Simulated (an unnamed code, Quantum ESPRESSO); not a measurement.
**BaTiO3 (001), orthorhombic: biaxial strain and the free axis**

A thin film takes the in-plane lattice of its substrate and is free along the normal. How do the free axis and the stress follow the misfit? The strained cell has c along the film normal; unstrained it is a = 3.9502 Å, b = 5.6568 Å, c = 5.6772 Å, α = 90.00°, β = 90.00°, γ = 90.00°, with 10 atoms.

Calculated with the unnamed code, PBEsol, PAW files of the set soft_1, cutoff 600 eV, Fermi–Dirac smearing 0.02 eV, k-mesh 7×5×5, no spin polarisation, no spin-orbit coupling.

Relaxed positions at 0 %:

```
atom       x       y       z
  Ba  0.0000  0.0000  0.0070
  Ba  0.0000  0.5000  0.5070
  Ti  0.5000  0.0000  0.5198
  Ti  0.5000  0.5000  0.0198
   O  0.0000  0.0000  0.4914
   O  0.5000  0.7544  0.7393
   O  0.5000  0.2456  0.7393
   O  0.0000  0.5000  0.9914
   O  0.5000  0.2544  0.2393
   O  0.5000  0.7456  0.2393
```

| ε∥ (%) | a (Å) | c (Å) | ε⊥ (%) | σ (GPa, tension positive) |
| --- | --- | --- | --- | --- |
| −3 | 3.8317 | 5.7836 | 1.873 | −12.03 |
| −2 | 3.8712 | 5.7434 | 1.166 | −7.71 |
| −1 | 3.9107 | 5.7084 | 0.549 | −3.68 |
| 0 | 3.9502 | 5.6772 | 0.000 | 0.01 |
| 2 | 4.0292 | 5.6246 | −0.926 | 6.34 |
| 3 | 4.0687 | 5.6029 | −1.308 | 8.99 |

**Question.** Fit both responses and give the free strain and the stress at +1 %, a row left out above.

Least squares with y = y0 + y1 ε + y2 ε² (ε in %) gives ε⊥ = −0.006 + (−0.5278) ε + (0.0319) ε² and σ = 0.00 + (3.506) ε + (−0.169) ε² GPa. The linear terms put the ratio of free to applied strain at −0.528 and the biaxial modulus at 351 GPa.

At +1 % the free strain comes out as −0.502 %. The run itself gives −0.484 %, so the estimate misses by 0.018 %, more than the largest misfit of the fitted rows (0.011 %).

The stress comes out as 3.34 GPa. The run itself gives 3.35 GPa, so the estimate misses by 0.01 GPa, a rounding's worth.

The negative ε² term means that the crystal stiffens in compression and softens in tension.

The same fit over all rows at other levels or in other programs gives the strain ratio = −0.524 with PBEsol (Quantum ESPRESSO, GBRV) and −0.512 with PBEsol (Quantum ESPRESSO, PseudoDojo).

Measured cost of this study's runs, whether or not they are used above (PBEsol, BaTiO3), on shared hosts:

| program | run | atoms | k-mesh | cutoff | hardware | runs | wall time |
| --- | --- | --- | --- | --- | --- | --- | --- |
| unnamed code | cell relaxation and bands | 10 | 7×5×5 | 600 eV | 4 threads of Intel Xeon Platinum 8375C at 2.90GHz (Ice Lake) | 4 | 41 to 80 s each |
| unnamed code | cell relaxation | 5 | 7×7×7 | 600 eV | 4 threads of Arm Neoverse V2 | 1 | 41 s |
| unnamed code | cell relaxation and bands | 10 | 7×5×5 | 600 eV | 4 threads of Arm Neoverse V2 | 3 | 64 to 88 s each |

[Logs are printed without paths, hosts, clocks, repeated set-up lines and the standing remarks that a program may print on its own settings, such as how far it seeks lower states.]

[This study's Quantum ESPRESSO runs used version 7.5.]
